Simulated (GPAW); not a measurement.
# Bands by layer and vacuum level of trilayer T-PtS2, part 2 of 3

Wanted: the bands by layer, the work function or ionisation potential, and valence spectra of trilayer T-PtS2. Spin–orbit coupling is left out of the bands unless a step names it.

GPAW 26.7.0; DFT, PBEsol, PAW datasets of GPAW, plane waves, scalar-relativistic.

So far, gap on the k-mesh (eV): step 2 (relaxing the atoms) 0.993.

### Step 3. Layer-resolved bands, DOS and potential

This is the main run. States are solved along the surface zone's path and weighed by where they lie along the normal, since photoemission sees the top layers.

Contents of run.py:

```python
import json
import numpy as np
from ase import Atoms
from ase.parallel import paropen
from gpaw import GPAW, PW, FermiDirac, Mixer, MixerDif, setup_paths

setup_paths.insert(0, '.')
atoms = Atoms(['S', 'Pt', 'S', 'S', 'Pt', 'S', 'S', 'Pt', 'S'],
              cell=[[3.5432, 0.0, 0.0], [-1.7716, 3.068501, 0.0], [0.0, 0.0, 27.365215]],
              scaled_positions=[[0.333332, 0.666664, 0.728604], [0.0, 0.0, 0.683895], [0.666668, 0.333337, 0.639776], [0.333332, 0.666663, 0.54444], [0.0, -0.0, 0.5], [0.666668, 0.333337, 0.45556], [0.333332, 0.666663, 0.360224], [-0.0, -0.0, 0.316105], [0.666668, 0.333336, 0.271396]],
              pbc=(True, True, True))
params = dict(mode=PW(420),
              xc='PBEsol',
              kpts={'size': (12, 12, 1), 'gamma': True},
              occupations=FermiDirac(0.02),
              nbands=-11,
              maxiter=200,
              txt='gs.txt',
              mixer=Mixer(0.05, 8, 80))
atoms.calc = calc = GPAW(**params)
atoms.get_potential_energy()
ef = calc.get_fermi_level()
nk, ns = len(calc.get_ibz_k_points()), calc.get_number_of_spins()
out = dict(free=atoms.get_potential_energy(force_consistent=True), ef=ef, nel=calc.get_number_of_electrons(), cell=atoms.cell[:], frac=atoms.get_scaled_positions(wrap=False),
           eig=[[calc.get_eigenvalues(k, s) for k in range(nk)] for s in range(ns)], forces=atoms.get_forces(apply_constraint=False))
out['v'] = calc.get_electrostatic_potential().mean(axis=(0, 1))
out['site_potential'] = calc.get_atomic_electrostatic_potentials()
dos = calc.dos(shift_fermi_level=False)
e = ef + np.arange(-30, 12, 0.05)
out['e'], out['dos'] = e - ef, dos.raw_dos(e, width=0.12)
kpts = [[0.333333, 0.333333, 0.0], [0.316667, 0.316667, 0.0], [0.3, 0.3, 0.0], [0.283333, 0.283333, 0.0], ..., [0.35, 0.3, 0.0]]  # list cut here
bands = calc.fixed_density(kpts=kpts, symmetry='off', txt='bands.txt', convergence={'bands': -2})
out['band_e'] = [[bands.get_eigenvalues(k, s) for k in range(len(kpts))] for s in range(ns)]
bands.write('bands.gpw', mode='all')
with paropen('out.json', 'w') as f:
    json.dump(out, f, default=lambda a: a.tolist())
```

The run is started by

```bash
$ gpaw-setup -f PBEsol S > setup.log
$ gpaw-setup -f PBEsol Pt > setup.log
$ OMP_NUM_THREADS=1 mpirun -n 4 gpaw python run.py > run.log
```

Numbers of over 12 decimals in the logs are rounded to 6 here.

Log:

```text
__  _  _
 | _ |_)|_||  |
 |__||  | ||/\| - 26.7.0

units:  Angstrom and eV
cores:  4
OpenMP: True

Versions:

Paths:

Git-hashes:

OMP_NUM_THREADS: 1

Environment variables:
  GPAW_CPUPY:          False
  GPAW_DEBUG:          False
  GPAW_MPI_BACKEND:    cgpaw
  GPAW_MPI_OPTIONS:    None
  GPAW_NO_C_EXTENSION: False
  GPAW_NO_GPU_MPI:     False
  GPAW_TRACE:          False
  GPAW_USE_GPUS:       False

Input parameters:
  mode=PW(ecut=420.0),
  kpts=MonkhorstPack(size=(12, 12, 1), gamma=True),
  maxiter=200,
  mixer=Pulay(name='pulay', nmaxold=8, beta=0.05, weight=80, sigma=0.015, g_ss=None),
  nbands=-11,
  occupations=Occupations(name='fermi-dirac', width=0.02, fixmagmom=False),
  xc=XC(name='PBEsol')

Diagonalizing LCAO Hamiltonian
Converting LCAO to pw mode

         S

       Pt   S

         S

       Pt   S

         S

       Pt
            S

Atoms  # Å, Bohr magnetons
|   | symbol |        x |        y |         z |    initial magnetic moments |
|---|--------|----------|----------|-----------|-----------------------------|
| 0 |      S | 0.000000 | 2.045659 | 19.938405 | ( 0.0000,  0.0000,  0.0000) |
| 1 |     Pt | 0.000000 | 0.000000 | 18.714934 | ( 0.0000,  0.0000,  0.0000) |
| 2 |      S | 1.771598 | 1.022845 | 17.507608 | ( 0.0000,  0.0000,  0.0000) |
| 3 |      S | 0.000002 | 2.045656 | 14.898718 | ( 0.0000,  0.0000,  0.0000) |
| 4 |     Pt | 0.000000 | 0.000000 | 13.682607 | ( 0.0000,  0.0000,  0.0000) |
| 5 |      S | 1.771598 | 1.022845 | 12.466497 | ( 0.0000,  0.0000,  0.0000) |
| 6 |      S | 0.000002 | 2.045656 |  9.857607 | ( 0.0000,  0.0000,  0.0000) |
| 7 |     Pt | 0.000000 | 0.000000 |  8.650281 | ( 0.0000,  0.0000,  0.0000) |
| 8 |      S | 1.771600 | 1.022842 |  7.426810 | ( 0.0000,  0.0000,  0.0000) |

Unit cell  # Å
| periodic |         x |        y |         z |   lengths |     angles |
|----------|-----------|----------|-----------|-----------|------------|
|      yes |  3.543200 | 0.000000 |  0.000000 |  3.543200 |  90.000000 |
|      yes | -1.771600 | 3.068501 |  0.000000 |  3.543200 |  90.000000 |
|      yes |  0.000000 | 0.000000 | 27.365215 | 27.365215 | 120.000002 |

Number of symmetries: 2
Symmetry operations  # r_c * U_cc + t_c -> r_c
|   | kind |            matrix            |
|---|------|------------------------------|
| 0 |  E   |  1, 0, 0,  0, 1, 0,  0, 0, 1 |
| 1 |  i   | -1, 0, 0,  0,-1, 0,  0, 0,-1 |

BZ-sampling:
  Number of BZ points: 144
  Number of IBZ points: 74

  Monkhorst-Pack size: [12, 12, 1]
  Monkhorst-Pack shift: [0.041667, 0.041667, 0.0]

K-points  # in reciprocal-cell coordinates
|     |                                coordinates |     weight |
|-----|--------------------------------------------|------------|
|   0 | ( -0.00000000,  -0.00000000,   0.00000000) | 0.00694444 |
|   1 | ( -0.00000000,   0.08333333,   0.00000000) | 0.01388889 |
|   2 | ( -0.00000000,   0.16666667,   0.00000000) | 0.01388889 |
|   3 | ( -0.00000000,   0.25000000,   0.00000000) | 0.01388889 |
|   4 | ( -0.00000000,   0.33333333,   0.00000000) | 0.01388889 |
|   5 | ( -0.00000000,   0.41666667,   0.00000000) | 0.01388889 |
|   6 | ( -0.00000000,   0.50000000,   0.00000000) | 0.00694444 |
|   7 | (  0.08333333,  -0.41666667,   0.00000000) | 0.01388889 |
|   8 | (  0.08333333,  -0.33333333,   0.00000000) | 0.01388889 |
|   9 | (  0.08333333,  -0.25000000,   0.00000000) | 0.01388889 |
| ... |                                            |            |
|  73 | (  0.50000000,   0.50000000,   0.00000000) | 0.00694444 |

Plane wave coefficients: 5857
Cutoff: 420.0 eV

Spin-components: 1 (collinear spins)
Bands:           53
Projectors:      48
Spin-degeneracy: 2
Datatype:        complex128

  Storage: CPU
  Wave functions: 363_020_320 bytes (90_755_080 per core)
  Projectors: 198_633_760 bytes (49_658_440 per core)

Parallelization:
  kpt:    4
  domain: 1
  band:   1

Density:
  Valence electrons: 84.0
  Components: 1
  Grid points: [ 18  18 135]
  Charge: 0.0  # |e|

Potential:
  Grid points: [ 18  18 135]

species:
  S:
    name:    Sulfur
    Z:       16.0
    valence: 6
    core:    10
    charge:  0.0  # [|e|]
    compensation charges:
      type: gauss
      rc: 0.24  # [Å]
      lmax: 2
    cutoffs:
      filter: 1.77  # [Å]
      core: 1.66  # [Å]
    projectors
    | kind |    occ | energy [eV] | rcut [Å] |
    |------|--------|-------------|----------|
    |   3s |  2.000 |     -17.192 |    0.974 |
    |   3p |  4.000 |      -6.978 |    0.979 |
    |    s |        |      10.020 |    0.974 |
    |    p |        |      20.234 |    0.979 |
    |    d |        |       0.000 |    0.900 |

    Using partial waves for S as LCAO basis

  Pt:
    name:    Platinum
    Z:       78.0
    valence: 16
    core:    62
    charge:  0.0  # [|e|]
    compensation charges:
      type: gauss
      rc: 0.41  # [Å]
      lmax: 2
    cutoffs:
      filter: 2.26  # [Å]
      core: 2.26  # [Å]
    projectors
    | kind |    occ | energy [eV] | rcut [Å] |
    |------|--------|-------------|----------|
    |   6s |  1.000 |      -5.666 |    1.307 |
    |   5p |  6.000 |     -56.073 |    1.371 |
    |   6p |  0.000 |      -0.783 |    1.371 |
    |   5d |  9.000 |      -6.179 |    1.307 |
    |    s |        |      21.545 |    1.307 |
    |    d |        |      21.032 |    1.307 |

    Using partial waves for Pt as LCAO basis

Reference energy: -1565747.968982  # eV

eigensolver:
  PPCG
  Converge bands: occupied
  niter=2

density mixing:
  Pulay-Mixer
  Linear mixing parameters: 0.05
  Old densities: 8
  Fourier metric: weight=80, sigma=0.015

occupation numbers:
  Fermi-Dirac:
    width: 0.0200  # eV

poisson solver:
  ecut: 3360.0  # eV

xc functional:
  name: PBEsol with 2 nearest neighbor stencil

Initialization done in: 3.973 s

convergence criteria:
- Maximum [total energy] change in last 3 cyles: 0.0005 eV / valence electron
- Maximum integral of absolute [dens]ity change: 0.0001 electrons / valence electron
- Maximum integral of absolute [eigenst]ate change: 4e-08 eV^2 / valence electron
maximum number of iterations: 200

SCF iterations
|iter     |     time |      energy | eigst |  dens |
|---------|----------|-------------|-------|-------|
|iter:   1|       0s |  -55.784017 | +0.44 |       |
|iter:   2|       6s |  -54.429423 | -1.03 | -1.06 |
|iter:   3|      12s |  -51.909311 | -0.95 | -1.14 |
|iter:   4|      18s |  -51.847871 | -1.84 | -1.43 |
|iter:   5|      24s |  -51.604202 | -1.89 | -1.55 |
|iter:   6|      30s |  -51.581877 | -2.84 | -1.86 |
|iter:   7|      36s |  -51.585155c| -2.88 | -2.07 |
|iter:   8|      42s |  -51.554551c| -3.07 | -1.96 |
|iter:   9|      48s |  -51.554256c| -4.13 | -2.82 |
|iter:  10|      54s |  -51.554212c| -4.66 | -2.90 |
|iter:  11|      60s |  -51.554464c| -4.80 | -3.07 |
|iter:  12|      66s |  -51.554426c| -4.93 | -3.14 |
|iter:  13|      71s |  -51.554434c| -5.91 | -3.75 |
|iter:  14|      77s |  -51.554469c| -5.75 | -3.79 |
|iter:  15|      83s |  -51.554476c| -6.37 | -4.18c|
|iter:  16|      89s |  -51.554476c| -6.83 | -4.51c|
|iter:  17|      95s |  -51.554478c| -7.03 | -4.61c|
|iter:  18|     101s |  -51.554479c| -7.38 | -4.81c|
|iter:  19|     104s |  -51.554479c| -7.65c| -4.97c|

Converged in 19 steps
SCF loop duration: 109.446 s (5.760 s/step)
Energy contributions relative to reference atoms: (reference = -1565747.968982)

Energy contributions:
  Kinetic:          -3.004498
  Coulomb:          -5.319315
  Zero:             -1.288356
  External:          0.000000
  Xc:              -41.942309
  Entropy:          -0.000000
  Spinorbit:         0.000000
  ----------------------------
  Free energy:     -51.554479
  Extrapolated:    -51.554479

dipole moment: (-18.440675, -31.940184, 0.000030)  # |e|*Ang

Fermi level: 1.873
Eigenvalues  # (at kpt = [-0.000, -0.000, 0.000])
| band index |      eig [eV] | occ [0-2] |
|------------|---------------|-----------|
|          0 |       -52.236 |     2.000 |
|        ... |               |           |
|         34 |         0.291 |     2.000 |
|         35 |         0.291 |     2.000 |
|         36 |         0.418 |     2.000 |
|         37 |         0.418 |     2.000 |
|         38 |         0.489 |     2.000 |
|         39 |         0.489 |     2.000 |
|         40 |         0.761 |     2.000 |
|         41 |         1.318 |     2.000 |
|         42 |         3.729 |     0.000 |
|         43 |         3.729 |     0.000 |
|         44 |         3.972 |     0.000 |
|         45 |         3.972 |     0.000 |
|         46 |         4.154 |     0.000 |
|         47 |         4.154 |     0.000 |
|         48 |         6.099 |     0.000 |
|         49 |         6.307 |     0.000 |
|        ... |               |           |
|         52 |         7.193 |     0.000 |

Gap: 0.804 eV
Transition (v -> c):
  (s=0, k=24, n=41, [0.17, -0.00, 0.00]) -> (s=0, k=33, n=42, [0.25, -0.25, 0.00])
Direct/indirect transitions are different
Direct gap: 1.124 eV
Transition at: (s=0, k=36, n=41, [0.25, -0.00, 0.00])

Forces  # eV/Ang
|        x |        y |        z |
|----------|----------|----------|
| -0.00000 | -0.00003 | -0.01691 |  # S    0
| -0.00002 |  0.00003 | -0.01469 |  # Pt   1
|  0.00002 |  0.00001 |  0.00325 |  # S    2
| -0.00002 | -0.00001 | -0.00863 |  # S    3
|  0.00000 |  0.00000 |  0.00000 |  # Pt   4
|  0.00002 |  0.00001 |  0.00863 |  # S    5
| -0.00002 | -0.00001 | -0.00325 |  # S    6
|  0.00002 | -0.00003 |  0.01469 |  # Pt   7
|  0.00000 |  0.00003 |  0.01691 |  # S    8

Force computation time: 0.667  # s

timing:  # [seconds]
  Total:  286.341  # ━━━━━━━━━━━━━━━━━━━━━━━━━━━━━━━━━━━━━━━━━━━━━━━━━━━━━━━━
  Init:     3.642  # ╸
  SCF:    109.446  # ━━━━━━━━━━━━━━━━━━━━━╸
  Forces:   0.667  #

Max RSS: 495.336  # MiB
```

Wall time 4.8 min (4 MPI ranks of AMD EPYC 9R45, shared host).

This step gave:

```yaml
free_energy: -51.5545 eV
fermi_energy: 1.873 eV
gap_on_the_k_mesh: 0.8044 eV
ionisation_potential_upper_face: 5.630 eV
upper_vacuum_level_less_the_lowest_empty_level_kohn_sham_affinity: 4.870 eV
ionisation_potential_lower_face: 5.630 eV
gap_on_the_path: 0.76 eV
```

A(k,E), total over k along the path and E. Zero: valence-band maximum.

Ten even steps from '0' (0.1 eV⁻¹) to '9' (13.0 eV⁻¹), each cell a mean:
```
000000000022222100122222210000
000000000000100000000000000000
000000000000000000000000000000
000000000000000000000000000000
000000000013331000000111100000
212221112343334322233344432111
222222343310001332222211133322
222222211000000012111000000122
000000000000000000000000000000
000000112221112221000000000000
001122233433433443211000000000
332112454334553335642111112233
333334211133223210145311233333
111331012321111321013565322101
345433321000000012233369966543
320000000135554210012321231123
553221235531113543332111124455
123455531000000013222233333221
002334321110001112322222222310
554333443222112234555433333355
444443345677777654332000001244
000000000000000000001222223200
```
Columns: k along the path (Å⁻¹) from 0 to 2.80; rows upwards: E (eV) from -7.29 to 5.25.

A(k,E), top over k along the path and E. Zero: valence-band maximum.

Values in eV⁻¹, 12 rows by 16 columns, each cell a mean:
```
0.05 0.04 0.03 0.03 0.06 0.51 0.83 0.72 0.21 0.21 0.69 0.81 0.81 0.56 0.08 0.05
0.03 0.03 0.03 0.03 0.03 0.05 0.09 0.07 0.04 0.04 0.05 0.06 0.07 0.05 0.03 0.03
0.14 0.17 0.13 0.10 0.18 0.87 1.55 1.22 0.57 0.39 0.49 0.79 0.96 0.60 0.29 0.15
1.31 1.33 1.40 1.50 1.50 0.95 0.26 0.60 1.18 1.13 1.12 1.00 0.86 1.20 1.40 1.30
0.42 0.38 0.36 0.32 0.29 0.20 0.11 0.16 0.25 0.40 0.27 0.08 0.05 0.07 0.17 0.42
0.15 0.40 0.67 0.97 1.52 1.49 1.32 1.41 1.56 1.07 0.45 0.15 0.06 0.08 0.13 0.13
1.66 1.21 1.28 1.71 1.21 1.40 1.96 1.71 1.15 1.66 1.99 1.04 0.64 1.11 1.49 1.68
0.83 1.72 1.65 0.94 0.91 0.71 0.44 0.53 0.90 0.90 1.13 2.32 3.08 2.08 1.27 0.80
1.52 0.62 0.28 0.27 0.70 1.62 1.70 1.68 1.23 0.88 1.04 1.23 0.99 1.50 1.33 1.57
1.49 1.74 1.85 1.85 1.31 0.28 0.16 0.20 0.72 1.11 1.04 1.24 1.47 1.61 1.82 1.47
1.83 1.67 1.81 1.95 1.62 1.08 0.88 0.95 1.38 1.89 1.88 1.45 1.18 1.06 1.32 1.83
0.89 1.01 0.82 0.68 1.02 1.60 1.79 1.74 1.30 0.81 0.84 0.87 0.66 0.79 0.96 0.90
```
Columns: k along the path (Å⁻¹) from 0 to 2.80; rows upwards: E (eV) from -7.29 to 5.25.

A(k,E), middle over k along the path and E. Zero: valence-band maximum.

Values in eV⁻¹, 12 rows by 16 columns, each cell a mean:
```
0.08 0.05 0.04 0.03 0.03 0.20 0.57 0.40 0.07 0.26 0.61 0.77 0.76 0.48 0.09 0.08
0.03 0.03 0.03 0.03 0.03 0.04 0.08 0.06 0.04 0.04 0.05 0.06 0.06 0.05 0.03 0.03
0.20 0.21 0.15 0.12 0.18 0.75 1.40 1.04 0.47 0.41 0.49 0.70 0.78 0.64 0.41 0.22
1.07 1.19 1.31 1.38 1.46 1.04 0.40 0.76 1.30 1.11 1.04 1.05 1.01 1.13 1.24 1.04
0.57 0.44 0.42 0.40 0.35 0.29 0.15 0.22 0.32 0.42 0.34 0.09 0.06 0.07 0.21 0.58
0.14 0.38 0.53 0.81 1.13 1.20 1.30 1.25 1.16 0.87 0.49 0.20 0.07 0.08 0.14 0.13
1.62 1.05 1.27 1.72 1.45 1.36 1.59 1.48 1.34 1.78 1.80 0.89 0.69 0.95 1.28 1.65
0.73 1.76 1.73 0.98 0.93 0.93 0.70 0.83 0.96 0.89 1.13 2.17 2.69 1.91 1.29 0.70
1.53 0.70 0.32 0.29 0.62 1.58 1.68 1.66 1.16 0.86 1.11 1.39 1.32 1.65 1.47 1.56
1.55 1.73 1.80 1.80 1.41 0.34 0.18 0.22 0.80 1.12 0.98 1.10 1.15 1.48 1.76 1.53
1.62 1.54 1.59 1.76 1.34 0.85 0.67 0.74 1.12 1.77 1.89 1.54 1.41 1.15 1.35 1.63
1.10 1.16 1.07 0.87 1.26 1.82 2.01 1.95 1.54 0.96 0.88 0.84 0.50 0.70 1.01 1.09
```
Columns: k along the path (Å⁻¹) from 0 to 2.80; rows upwards: E (eV) from -7.29 to 5.25.

Peaks of A(k,E) at the labelled points: for each region the eleven nearest the zero at most, each over 6 % of that point's highest, and the highest may be left out; weight and spread sum the levels within three half widths or 0.3 eV, so near peaks share levels. Peaks of the spectral function, the first 40 of 95 rows:

```csv
point,weight on,E (eV),A (1/eV),weight near the peak,rms spread of levels (eV)
K,total,-4.29,14.66,6,0.066
K,total,-3.35,9.839,5,0.156
K,total,-3.07,4.837,3,0.13
K,total,-2.75,4,1,0
K,total,-1.77,8.087,4,0.107
K,total,-1.57,9.003,6,0.165
K,total,-1.39,8.331,4,0.094
K,total,0.99,6.747,2,0
K,total,1.47,6.905,2,0
K,total,1.99,6.658,2,0
K,top,-4.27,5.403,2.014,0.056
K,top,-3.33,3.622,1.755,0.156
K,top,-3.07,2.067,1.401,0.13
K,top,-2.75,1.176,0.269,0
K,top,-1.75,2.112,1.35,0.1
K,top,-1.57,3.66,2.002,0.145
K,top,-1.39,2.887,1.574,0.093
K,top,0.99,1.938,0.56,0
K,top,1.47,3.105,0.929,0
K,top,1.99,1.784,0.521,0
K,middle,-6.23,5.667,2.988,0.135
K,middle,-4.39,4.821,1.973,0.072
K,middle,-3.43,3.665,1.432,0.063
K,middle,-2.73,1.661,0.463,0
K,middle,-1.77,3.901,1.3,0.07
K,middle,-1.37,2.557,0.851,0.073
K,middle,0.99,2.87,0.881,0
K,middle,1.47,0.695,0.142,0
K,middle,1.99,3.09,0.959,0
Γ,total,-3.75,18.62,6,0.016
Γ,total,-2.37,3.79,1,0
Γ,total,-2.03,3.989,1,0
Γ,total,-1.51,7.551,2,0
Γ,total,-1.03,13.87,6,0.082
Γ,total,-0.71,5.035,3,0.129
Γ,total,-0.15,3.612,1,0
Γ,total,2.27,7.703,4,0.121
Γ,total,2.51,8.827,6,0.174
Γ,total,2.67,8.294,4,0.091
Γ,total,4.65,3.981,2,0.104
```

(Part 2 of 3 ends here.)

[Logs are printed without paths, hosts, clocks, repeated set-up lines and the standing remarks that a program may print on its own settings, such as how far it seeks lower states.]

[Hosts, paths, dates, database ids (printed as entryN), source tags and the programs' standing remarks are cut or masked in the printed files.]

[Maps of the electrostatic potential energy from the unnamed code leave out the sawtooth potential of an applied field or a dipole correction, so their vacuum need not be flat; work functions include it.]
